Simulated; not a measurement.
## Angle-resolved view of the (211) face of bcc V (8-atom slab)

How far below the vacuum do the levels of the (211) face of bcc V (8-atom slab) lie, and where along the normal do they sit?

Calculated with an electronic-structure code; DFT, PBE, plane-wave PAW, default files, scalar-relativistic.

Most raw output is cut from this account.

In doubt: warnings of the run leave room for a lower electronic state (steps 3, 4), so energies may not be the lowest and differences between runs may mislead.

### 1. Starting point

It takes space group Im-3m (No. 229, cubic). The conventional cell has a = 3.029 Å, b = 3.029 Å, c = 3.029 Å, α = 90.00°, β = 90.00°, γ = 90.00°. V has 8 V at 2.62 Å nearest.

### 2. The crystal that the slab is cut from

The crystal itself, as given and without relaxation, is the reference for what the surface changes.

The input, input.yaml:

```yaml
crystal:
  lattice:
    - [-1.51435, 1.51435, 1.51435]
    - [1.51435, -1.51435, 1.51435]
    - [1.51435, 1.51435, -1.51435]
  atoms:
    - { symbol: V, position: [0.0, 0.0, 0.0], spin: 2.0 }
magnetization:
  spin_polarized: true
kpoints:
  mp_grid: { grid: [18, 18, 18] }
scf:
  occupations: { method: fermi_dirac, width: 0.05 }
  n_extra_bands: 12
hamiltonian:
  xc: pbe
  pseudopotentials: { kind: paw }
output:
  forces: true
  stress: true
  dos:
    projected: true
    de: 0.05
    e_range: [-30, 12]
    nscf_kmesh: { grid: [26, 26, 26] }
```

Command:

```console
> dft run input.yaml --threads 4 --pin off --max-ram 14336MiB --backend cpu --events-out ev --progress --plain --runs-dir out
```

Run time: 4.3 s. Hardware: 4 threads of Arm Neoverse V2, shared host; peak memory 0.35 GiB.

This step gave:

* free energy: -2912.4106 eV
* energy at zero smearing: -2912.4030 eV
* smearing term TS: 0.01526 eV
* Fermi energy: 15.95 eV
* symmetry operations: 48
* pressure: -5.496 GPa
* zero of energy: Fermi level
* share of occupied states in no projected shell: 0.0282 of the occupied states in the window
* DOS at the Fermi level: 1.877 states/eV/cell

The spectra weight each projected shell by its atomic cross section (Dirac–Hartree–Slater) and angular factor, for linear light with the analyser at 30° from the polarisation. Broadening, on top of any smearing of the DOS itself: a Gaussian of 0.45 eV and a Lorentzian of 0.1 eV plus 0.03 times the binding energy (full widths), Fermi edge at 77 K. Curves are cut 10 eV under the photon energy, above any shell that the free atom's threshold puts out of reach, or at the lower edge of the window: 8 eV at 21.2 eV, 8 eV at 40.8 eV, 8 eV at 1253.6 eV, 8 eV at 1486.7 eV and 8 eV at 9251.7 eV. Dipole terms alone, which is rough above 3 keV; no background, satellites or final-state effects.

How the area divides among the shells (%):

```
shell  21.2 eV  40.8 eV  1253.6 eV  1486.7 eV  9251.7 eV
 V 4s      1.6      1.1       28.2       35.0       94.8
V 4p*      0.2      0.0        1.5        1.6        0.7
 V 3d     98.1     98.9       70.4       63.4        4.4
```

Cross sections used, in Mb an electron:

```
shell  21.2 eV  40.8 eV  1253.6 eV  1486.7 eV  9251.7 eV
 V 4s    0.075    0.061     3.5e-4     2.5e-4     3.8e-6
V 4p*    0.057    0.013     9.5e-5     6.1e-5     2.1e-7
 V 3d      2.0      1.9     2.6e-4     1.4e-4     6.8e-8
```

At this lattice the functional leaves a pressure of -5.5 GPa, which narrows the bands against the functional's own equilibrium. The starting moments died away, so the state found is non-magnetic. At the Fermi level the DOS is 1.88 states/eV a cell, and on the broadened curves V 3d holds 87 % of the total there.

### 3. Relaxing the atoms

System of this step: V. The cell holds 8 atoms: 8 V. Its edges and angles: a = 5.023 Å, b = 6.772 Å, c = 24.655 Å, α = 90.0°, β = 90.0°, γ = 160.7°. It derives from V. How the cell was made: stoichiometric; both faces alike. Regions: L1, 1 atom (1 V); L2, 1 atom (1 V); L3, 1 atom (1 V); mid, 2 atoms (2 V); rest, 3 atoms (3 V). Vacuum lies along c.

The cut or typed positions aren't at rest, and spectra shift with geometry, so the relaxation comes first. 2 atoms are held to stand for the bulk.

The input, input.yaml:

```yaml
crystal:
  lattice:
    - [5.0225307513, 0.0, 0.0]
    - [-6.3923118653, 2.2368431924, 0.0]
    - [0.0, 0.0, 24.6552311813]
  atoms:
    - { symbol: V, position: [0.75, 0.75, 0.675525249], spin: 2.0 }
    - { symbol: V, position: [0.416666667, 0.916666667, 0.625375178], spin: 2.0 }
    - { symbol: V, position: [0.083333333, 0.083333333, 0.575225107], spin: 2.0 }
    - { symbol: V, position: [0.75, 0.25, 0.525075036], spin: 2.0 }
    - { symbol: V, position: [0.416666667, 0.416666667, 0.474924964], spin: 2.0 }
    - { symbol: V, position: [0.083333333, 0.583333333, 0.424774893], spin: 2.0 }
    - { symbol: V, position: [0.75, 0.75, 0.374624822], spin: 2.0 }
    - { symbol: V, position: [0.416666667, 0.916666667, 0.324474751], spin: 2.0 }
magnetization:
  spin_polarized: true
kpoints:
  mp_grid: { grid: [18, 18, 1] }
scf:
  occupations: { method: fermi_dirac, width: 0.05 }
  n_extra_bands: 8
hamiltonian:
  xc: pbe
  pseudopotentials: { kind: paw }
output:
  forces: true
  write_potential: true
  volumetric_format: []
relax:
  f_tol: 0.03
  max_steps: 45
  constraints: [{ sites: [3, 4] }]
```

The job ended after 4.5 min (4 threads; peak memory 2.5 GiB).

Relaxation path:

| step | energy less that of the first step (eV) | largest force component (eV/Å) |
| --- | --- | --- |
| 1 | 0.0000 | 1.0306 |
| 2 | -0.2643 | 0.2790 |
| 3 | -0.3027 | 0.0773 |
| 4 | -0.3099 | 0.0169 |

Forces are held to the 4 operations that the run works with; a distortion that breaks them can't arise in this run.

The atoms that moved most (Å):

```csv
atom,dx,dy,dz,length
V8,0.056,-0.091,0.274,0.294
V1,-0.056,0.091,-0.274,0.294
V7,0.003,-0.005,0.104,0.104
V2,-0.003,0.005,-0.104,0.104
V3,-0.018,0.030,-0.021,0.041
V6,0.018,-0.030,0.021,0.041
```

Numbers from this step:

```yaml
free_energy: -23295.6074 eV
energy_at_zero_smearing: -23295.5557 eV
smearing_term_ts: 0.1034 eV
fermi_energy: 4.183 eV
magnetization: 2.375 μB
absolute_magnetization: 3.542 μB
site_moments: 0.9193, -0.04690, -0.1639, 0.1506, 0.1506, -0.1639, -0.04690, 0.9193 μB
symmetry_operations: 4
work_function_upper_face: 3.941 eV
work_function_lower_face: 3.941 eV
```

The relaxation ends 39 meV an atom lower, with a largest force component of 0.017 eV/Å on the free atoms.

### 4. Layer-resolved bands, DOS and potential

This is the main run. States are solved along the surface zone's path and weighed by where they lie along the normal, since photoemission sees the top layers.

The input, input.yaml:

```yaml
crystal:
  lattice:
    - [5.0225307513, 0.0, 0.0]
    - [-6.3923118653, 2.2368431924, 0.0]
    - [0.0, 0.0, 24.6552311813]
  atoms:
    - { symbol: V, position: [0.7907843433, 0.7907843433, 0.6644097134], spin: 2.0 }
    - { symbol: V, position: [0.41876144, 0.91876144, 0.6211490079], spin: 2.0 }
    - { symbol: V, position: [0.0967841882, 0.0967841882, 0.5743787562], spin: 2.0 }
    - { symbol: V, position: [0.7499999998, 0.2499999998, 0.525075036], spin: 2.0 }
    - { symbol: V, position: [0.4166666668, 0.4166666668, 0.474924964], spin: 2.0 }
    - { symbol: V, position: [0.0698824784, 0.5698824784, 0.4256212438], spin: 2.0 }
    - { symbol: V, position: [0.7479052267, 0.7479052267, 0.3788509921], spin: 2.0 }
    - { symbol: V, position: [0.3758823233, 0.8758823233, 0.3355902866], spin: 2.0 }
magnetization:
  spin_polarized: true
kpoints:
  mp_grid: { grid: [22, 22, 1] }
scf:
  occupations: { method: fermi_dirac, width: 0.05 }
  n_extra_bands: 9
hamiltonian:
  xc: pbe
  pseudopotentials: { kind: paw }
output:
  forces: true
  write_potential: true
  volumetric_format: []
  dos:
    projected: true
    de: 0.05
    e_range: [-30, 12]
    method: { smearing: { sigma: 0.15, scheme: gaussian } }
  eigenstates:
    kpoints:
      - [0.5, 0.0, 0.0]
      - [0.45833333, 0.0, 0.0]
      - [0.41666667, 0.0, 0.0]
      - [0.375, 0.0, 0.0]
      - [0.33333333, 0.0, 0.0]
      - [0.29166667, 0.0, 0.0]
      # [... 40 more points ...]
      - [0.25, -0.25, 0.0]
      - [0.375, -0.375, 0.0]
    e_range: [-8.0, 4.0]
    unfold:
      supercell_matrix: [[1, 0, 0], [0, 1, 0], [0, 0, 1]]
      layers:
        axis: 3
        edges: [0.173353, 0.437947, 0.438047, 0.561953, 0.562053, 0.826647]
```

Elapsed: 18 min, on 4 threads; peak memory 9.5 GiB; 71 min of CPU time.

Numbers from this step:

| Property | Result |
| --- | --- |
| free energy | -23295.6212 eV |
| energy at zero smearing | -23295.5721 eV |
| smearing term TS | 0.09828 eV |
| Fermi energy | 4.195 eV |
| absolute magnetization | 3.770 μB |
| site moments | -0.9676, 0.1626, 0.09238, -0.1686, 0.1686, -0.09240, -0.1626, 0.9676 μB |
| symmetry operations | 2 |
| share of occupied states in no projected shell | 0.0267 of the occupied states in the window |
| DOS at the Fermi level | 12.04 states/eV/cell |
| work function, upper face | 3.921 eV |
| work function, lower face | 3.921 eV |

A(k,E), total, spin up over k along the path and E. Zero: Fermi level.

Ten even steps from '_' (0.0 eV⁻¹) to '@' (10.1 eV⁻¹), each cell a mean:
```
..----::--==--::==++----==::..--====::::--====::====--::--..
--::--++==--==========----====--==--::::----==++============
::--==++****##%%##**++++======##**==::--::----==****%%%%##==
::==****##@@##****%%##**++++**%%@@##==--++++****%%@@##******
--****%%@@%%##**######**++**@@%%##%%**++++++**##%%%%##****%%
%%####%%%%**##@@%%****##**++%%##****%%%%##**####****%%@@####
%%****##++========**##**##**--==**##%%##++++##%%**++======--
==--====--::::----==**++++++__..==++====--==++====----::..__
++**##========----==++****==__--==++==++++##++======----::__
****--======--::--::::--==--::==::..++**@@**==--==----::--::
++==::::--..::::........--==++--::....==::::----....::::==++
____..::....______......__..==::____::________......____..==
________..__......__..______::____....______________........
____________________..______::......____________..________--
__________..______..________..____..______________..____..__
____________..__..____________....__________________..__..__
______________..__..______________________________..__..____
____________..__..__________________________________..______
______________..______________________________________..____
____________________________________________________________
____________________________________________________________
____________________________________________________________
```
Columns: k along the path (Å⁻¹) from 0 to 7.28 (not evenly spaced); rows upwards: E (eV) from -7.7 to 1.19.

A(k,E), total, spin dn over k along the path and E. Zero: Fermi level.

Values in eV⁻¹, 12 rows by 16 columns, each cell a mean:
```
2.6 3.7 4.0 3.9 4.2 4.3 4.0 3.0 3.8 3.4 2.6 3.9 4.3 4.4 3.6 3.3
3.1 5.4 6.8 7.9 7.8 6.4 4.8 5.0 7.5 4.5 3.6 4.2 5.7 7.5 8.0 6.2
5.6 7.4 8.9 7.4 7.4 7.3 6.1 7.3 8.0 7.7 6.2 6.2 7.5 7.7 7.2 7.6
7.8 7.0 5.3 5.1 5.8 7.0 6.9 5.5 5.0 7.5 7.0 6.3 7.7 5.4 5.4 4.7
5.1 5.6 4.0 3.6 3.5 5.4 6.3 2.7 3.5 5.2 4.8 5.9 4.5 4.3 3.3 1.4
5.5 3.0 3.8 2.8 2.4 1.7 3.4 4.1 3.2 2.1 5.4 4.6 3.5 2.6 2.8 4.1
0.4 1.3 1.5 1.1 1.1 1.1 0.7 2.5 1.2 1.3 0.7 0.3 0.9 1.1 0.9 2.6
0.1 0.1 0.7 0.7 0.6 1.0 0.1 1.3 1.3 1.1 0.1 0.1 0.3 1.0 0.7 1.4
0.1 0.1 0.3 1.2 1.1 0.5 0.1 0.2 1.2 0.4 0.1 0.1 0.1 1.0 1.2 0.9
0.0 0.0 0.1 0.9 1.0 0.1 0.0 0.1 0.1 0.1 0.0 0.0 0.0 0.4 1.0 0.5
0.0 0.0 0.0 0.3 0.3 0.0 0.0 0.0 0.0 0.0 0.0 0.0 0.0 0.1 0.4 0.1
0.0 0.0 0.0 0.0 0.0 0.0 0.0 0.0 0.0 0.0 0.0 0.0 0.0 0.0 0.0 0.0
```
Columns: k along the path (Å⁻¹) from 0 to 7.28 (not evenly spaced); rows upwards: E (eV) from -7.7 to 1.19.

A(k,E), top over k along the path and E. Zero: Fermi level.

Ten even steps from '0' (0.01 eV⁻¹) to '9' (6.92 eV⁻¹), each cell a mean:
```
234335434544431454234453454341
334654555544444443333356455554
235667888666445764332345678875
246678766876555897445556896665
456798777785569888765567887669
877886798667558766887678658978
977855434677774468875688654444
345432233565550146444454433210
466445433456640345555654444320
663444333223443421469643333333
542221221112235321132222112245
001111000111014200200001110014
000011111010003002000000101111
000001000110001221000000100002
000001000100001001000000010010
000000112000000110000000001110
000000010000000000000000000100
000000101000000000000000000000
000000010000000000000000000100
000000000000000000000000000000
000000000000000000000000000000
000000000000000000000000000000
```
Columns: k along the path (Å⁻¹) from 0 to 7.28 (not evenly spaced); rows upwards: E (eV) from -7.7 to 1.19.

A(k,E), middle over k along the path and E. Zero: Fermi level.

Ten even steps from '0' (0.01 eV⁻¹) to '9' (7.29 eV⁻¹), each cell a mean:
```
012122212222210222101221222110
211222333221223222111123223323
123345666533342542221222446663
134568756765457775324555686667
256887545655447666545556665457
766665677556545655676666656765
644423333454551246753465433321
423311223344450023232243222200
567433212356540145334644432210
453344222223310321569533442221
541232221101345321132342112244
002211000101013200110001010014
000010111001002000100000001111
000000000010012000000000100003
000001000000001101000000000000
000000000100000120000000000001
000001000100000000000000010010
000000101000000000000000001010
000000021000000000000000001200
000000000000000000000000000000
000000000000000000000000000000
000000000000000000000000000000
```
Columns: k along the path (Å⁻¹) from 0 to 7.28 (not evenly spaced); rows upwards: E (eV) from -7.7 to 1.19.

Peaks of A(k,E) at the labelled points: for each region the eleven nearest the zero at most, each over 6 % of that point's highest, and the highest may be left out; weight and spread sum the levels within three half widths or 0.3 eV, so near peaks share levels. Peaks of the spectral function, the first 40 of 141 rows:

| point | weight on | E (eV) | A (1/eV) | weight near the peak | rms spread of levels (eV) |
| --- | --- | --- | --- | --- | --- |
| (½,0) | total | -1.7 | 12.27 | 8 | 0.121 |
| (½,0) | total | -1.4 | 23.87 | 12 | 0.138 |
| (½,0) | total | -1.14 | 22.97 | 14 | 0.188 |
| (½,0) | total | -0.84 | 19.25 | 8 | 0.124 |
| (½,0) | total | -0.4 | 9.485 | 2 | 0 |
| (½,0) | total | 0 | 9.108 | 2 | 0 |
| (½,0) | total | 0.44 | 9.385 | 4 | 0.132 |
| (½,0) | total | 0.7 | 9.282 | 4 | 0.132 |
| (½,0) | top | -1.7 | 3.735 | 2.931 | 0.112 |
| (½,0) | top | -1.42 | 9.084 | 4.63 | 0.171 |
| (½,0) | top | -1.14 | 6.852 | 4.861 | 0.196 |
| (½,0) | top | -1.06 | 6.722 | 4.238 | 0.167 |
| (½,0) | top | -0.84 | 7.816 | 3.117 | 0.119 |
| (½,0) | top | -0.4 | 3.522 | 0.738 | 0 |
| (½,0) | top | 0 | 3.695 | 0.823 | 0 |
| (½,0) | top | 0.44 | 3.311 | 1.495 | 0.132 |
| (½,0) | top | 0.7 | 3.693 | 1.495 | 0.132 |
| (½,0) | middle | -2.06 | 9.045 | 2.208 | 0.012 |
| (½,0) | middle | -1.7 | 4.792 | 2.135 | 0.135 |
| (½,0) | middle | -1.4 | 5.733 | 3.842 | 0.135 |
| (½,0) | middle | -1.16 | 9.494 | 3.685 | 0.116 |
| (½,0) | middle | -0.86 | 3.689 | 1.763 | 0.129 |
| (½,0) | middle | -0.4 | 2.438 | 0.523 | 0 |
| (½,0) | middle | 0 | 1.714 | 0.352 | 0 |
| (½,0) | middle | 0.44 | 2.759 | 1.009 | 0.129 |
| (½,0) | middle | 0.7 | 1.894 | 1.009 | 0.129 |
| Γ | total | -1.32 | 12.65 | 8 | 0.115 |
| Γ | total | -0.96 | 25.47 | 12 | 0.134 |
| Γ | total | -0.76 | 14.34 | 12 | 0.209 |
| Γ | total | -0.52 | 16.73 | 8 | 0.179 |
| Γ | total | -0.22 | 15.04 | 6 | 0.133 |
| Γ | total | -0.18 | 15.02 | 8 | 0.199 |
| Γ | total | 0.28 | 19.74 | 12 | 0.147 |
| Γ | total | 0.34 | 19.83 | 12 | 0.147 |
| Γ | total | 0.44 | 19.64 | 10 | 0.119 |
| Γ | total | 0.9 | 9.695 | 2 | 0 |
| Γ | top | -1.76 | 3.135 | 1.335 | 0.139 |
| Γ | top | -1.32 | 4.132 | 2.439 | 0.124 |
| Γ | top | -0.96 | 10.23 | 4.287 | 0.125 |
| Γ | top | -0.76 | 5.535 | 4.792 | 0.205 |

* holds the states left over by the projection beside any projected weight of its own. The DOS by E, zero at the Fermi level; read off at these points; values in states/eV/cell:

| E (eV) | total | V 3d | V 4s | V 4p* |
| --- | --- | --- | --- | --- |
| -6.750 | 0 | 0 | 7.9e-6 | 0 |
| -6.500 | 0.0136 | 3.7e-5 | 0.0135 | 1.4e-4 |
| -6.250 | 0.243 | 7.5e-4 | 0.240 | 0.00285 |
| -6.000 | 0.403 | 0.00198 | 0.395 | 0.00630 |
| -5.750 | 0.428 | 0.00384 | 0.416 | 0.00887 |
| -5.500 | 0.499 | 0.00893 | 0.478 | 0.0126 |
| -5.250 | 0.798 | 0.0237 | 0.753 | 0.0214 |
| -5.000 | 0.962 | 0.0402 | 0.893 | 0.0291 |
| -4.750 | 0.923 | 0.0540 | 0.838 | 0.0305 |
| -4.500 | 1.09 | 0.0873 | 0.963 | 0.0386 |
| -4.250 | 1.09 | 0.122 | 0.930 | 0.0402 |
| -4.000 | 1.62 | 0.251 | 1.31 | 0.0576 |
| -3.750 | 1.96 | 0.412 | 1.48 | 0.0673 |
| -3.500 | 2.42 | 0.713 | 1.62 | 0.0796 |
| -3.250 | 3.45 | 1.62 | 1.73 | 0.0910 |
| -3.000 | 6.67 | 4.39 | 2.15 | 0.130 |
| -2.750 | 7.90 | 5.72 | 2.01 | 0.164 |
| -2.500 | 10.4 | 8.29 | 1.89 | 0.233 |
| -2.425 | 11.3 | 9.19 | 1.83 | 0.260 |
| -2.325 | 11.2 | 9.31 | 1.65 | 0.274 |
| -2.250 | 10.4 | 8.71 | 1.45 | 0.266 |
| -2.000 | 7.26 | 6.15 | 0.899 | 0.212 |
| -1.750 | 7.48 | 6.53 | 0.717 | 0.233 |
| -1.500 | 10.9 | 9.84 | 0.682 | 0.351 |
| -1.250 | 16.4 | 15.2 | 0.651 | 0.513 |
| -1.000 | 15.6 | 14.5 | 0.579 | 0.502 |
| -0.750 | 15.6 | 14.3 | 0.726 | 0.609 |
| -0.500 | 14.8 | 13.2 | 0.876 | 0.741 |
| -0.325 | 14.7 | 13.0 | 0.973 | 0.770 |
| -0.250 | 14.3 | 12.6 | 0.990 | 0.754 |
| 0.000 | 12.1 | 10.4 | 0.898 | 0.730 |
| 0.250 | 10.8 | 9.37 | 0.777 | 0.626 |
| 0.500 | 9.55 | 8.03 | 0.806 | 0.709 |
| 0.750 | 6.48 | 5.36 | 0.572 | 0.547 |

Sums over each group's atoms; a table of it gives point samples, which can step over narrow peaks. DOS of the group against E, zero at the Fermi level; 7 of 10 lines; values in states/eV:

| E (eV) | other layers: V 3d | middle: V 3d | layer 1: V 3d | layer 2: V 3d | layer 3: V 3d | other layers: V 4s | middle: V 4s |
| --- | --- | --- | --- | --- | --- | --- | --- |
| -8.07 | 0 | 0 | 0 | 0 | 0 | 0 | 0 |
| -7.47 | 0 | 0 | 0 | 0 | 0 | 0 | 0 |
| -6.88 | 0 | 0 | 0 | 0 | 0 | 0 | 0 |
| -6.08 | 7.1e-4 | 1.8e-4 | 2.7e-4 | 3.2e-4 | 1.3e-4 | 0.115 | 0.150 |
| -5.47 | 0.00429 | 0.00166 | 0.00147 | 0.00176 | 0.00106 | 0.167 | 0.176 |
| -4.88 | 0.0173 | 0.0122 | 0.00542 | 0.00650 | 0.00540 | 0.339 | 0.201 |
| -4.28 | 0.0398 | 0.0363 | 0.0130 | 0.0128 | 0.0140 | 0.355 | 0.205 |
| -3.67 | 0.170 | 0.141 | 0.0515 | 0.0568 | 0.0619 | 0.547 | 0.419 |
| -2.88 | 1.89 | 1.44 | 0.456 | 0.557 | 0.874 | 0.767 | 0.556 |
| -2.27 | 3.32 | 2.26 | 0.768 | 1.15 | 1.41 | 0.586 | 0.346 |
| -1.68 | 2.84 | 1.48 | 1.04 | 1.00 | 0.792 | 0.309 | 0.0848 |
| -1.07 | 5.61 | 3.87 | 1.84 | 1.80 | 1.97 | 0.248 | 0.104 |
| -0.28 | 4.59 | 3.54 | 1.72 | 1.70 | 1.17 | 0.401 | 0.183 |
| -0.07 | 3.98 | 3.18 | 1.55 | 1.46 | 0.965 | 0.405 | 0.147 |
| 0.33 | 3.60 | 2.10 | 1.69 | 1.11 | 0.808 | 0.342 | 0.0957 |
| 0.93 | 2.21 | 1.05 | 1.05 | 0.702 | 0.455 | 0.222 | 0.0383 |

This run's widths, added to any smearing of the DOS itself: Gaussian 0.2 eV, Lorentzian 0.1 eV plus 0.08 an eV of depth. Intensity against binding energy, zero at the Fermi level; values in % of the maximum within 13 eV:

```csv
binding energy (eV),21.2 eV,150 eV,1486.7 eV,5950 eV,9251.7 eV
-1.0,1.71,1.72,1.92,1.92,1.74
-0.5,3.72,3.74,4.05,3.66,3.25
0.0,45.1,45.5,48.0,39.4,34.0
0.5,94.5,95.4,97.3,70.7,58.8
1.0,99.7,99.8,99.7,62.2,49.0
1.5,72.2,73.1,75.0,57.8,49.2
2.0,49.4,49.0,57.9,65.5,61.1
2.5,49.8,49.1,66.0,97.0,94.5
3.0,27.8,27.4,47.1,96.6,97.9
3.5,9.65,9.69,26.6,76.1,79.2
4.0,4.21,4.35,17.9,59.4,62.4
4.5,2.21,2.33,12.7,44.9,47.4
5.0,1.38,1.49,10.2,37.5,39.6
5.5,0.884,0.958,6.93,25.9,27.4
6.0,0.604,0.649,4.49,16.7,17.6
6.5,0.425,0.443,2.09,7.24,7.62
7.0,0.322,0.329,1.02,3.11,3.25
7.5,0.260,0.263,0.669,1.87,1.95
8.0,0.215,0.218,0.496,1.30,1.35
```

[end of part 1 of 2]

[Logs are printed without paths, hosts, clocks, repeated set-up lines and the standing remarks that a program may print on its own settings, such as how far it seeks lower states.]

[Hosts, paths, dates, database ids (printed as entryN), source tags and the programs' standing remarks are cut or masked in the printed files.]

[Maps of the electrostatic potential energy from the program leave out the sawtooth potential of an applied field or a dipole correction, so their vacuum need not be flat; work functions include it.]
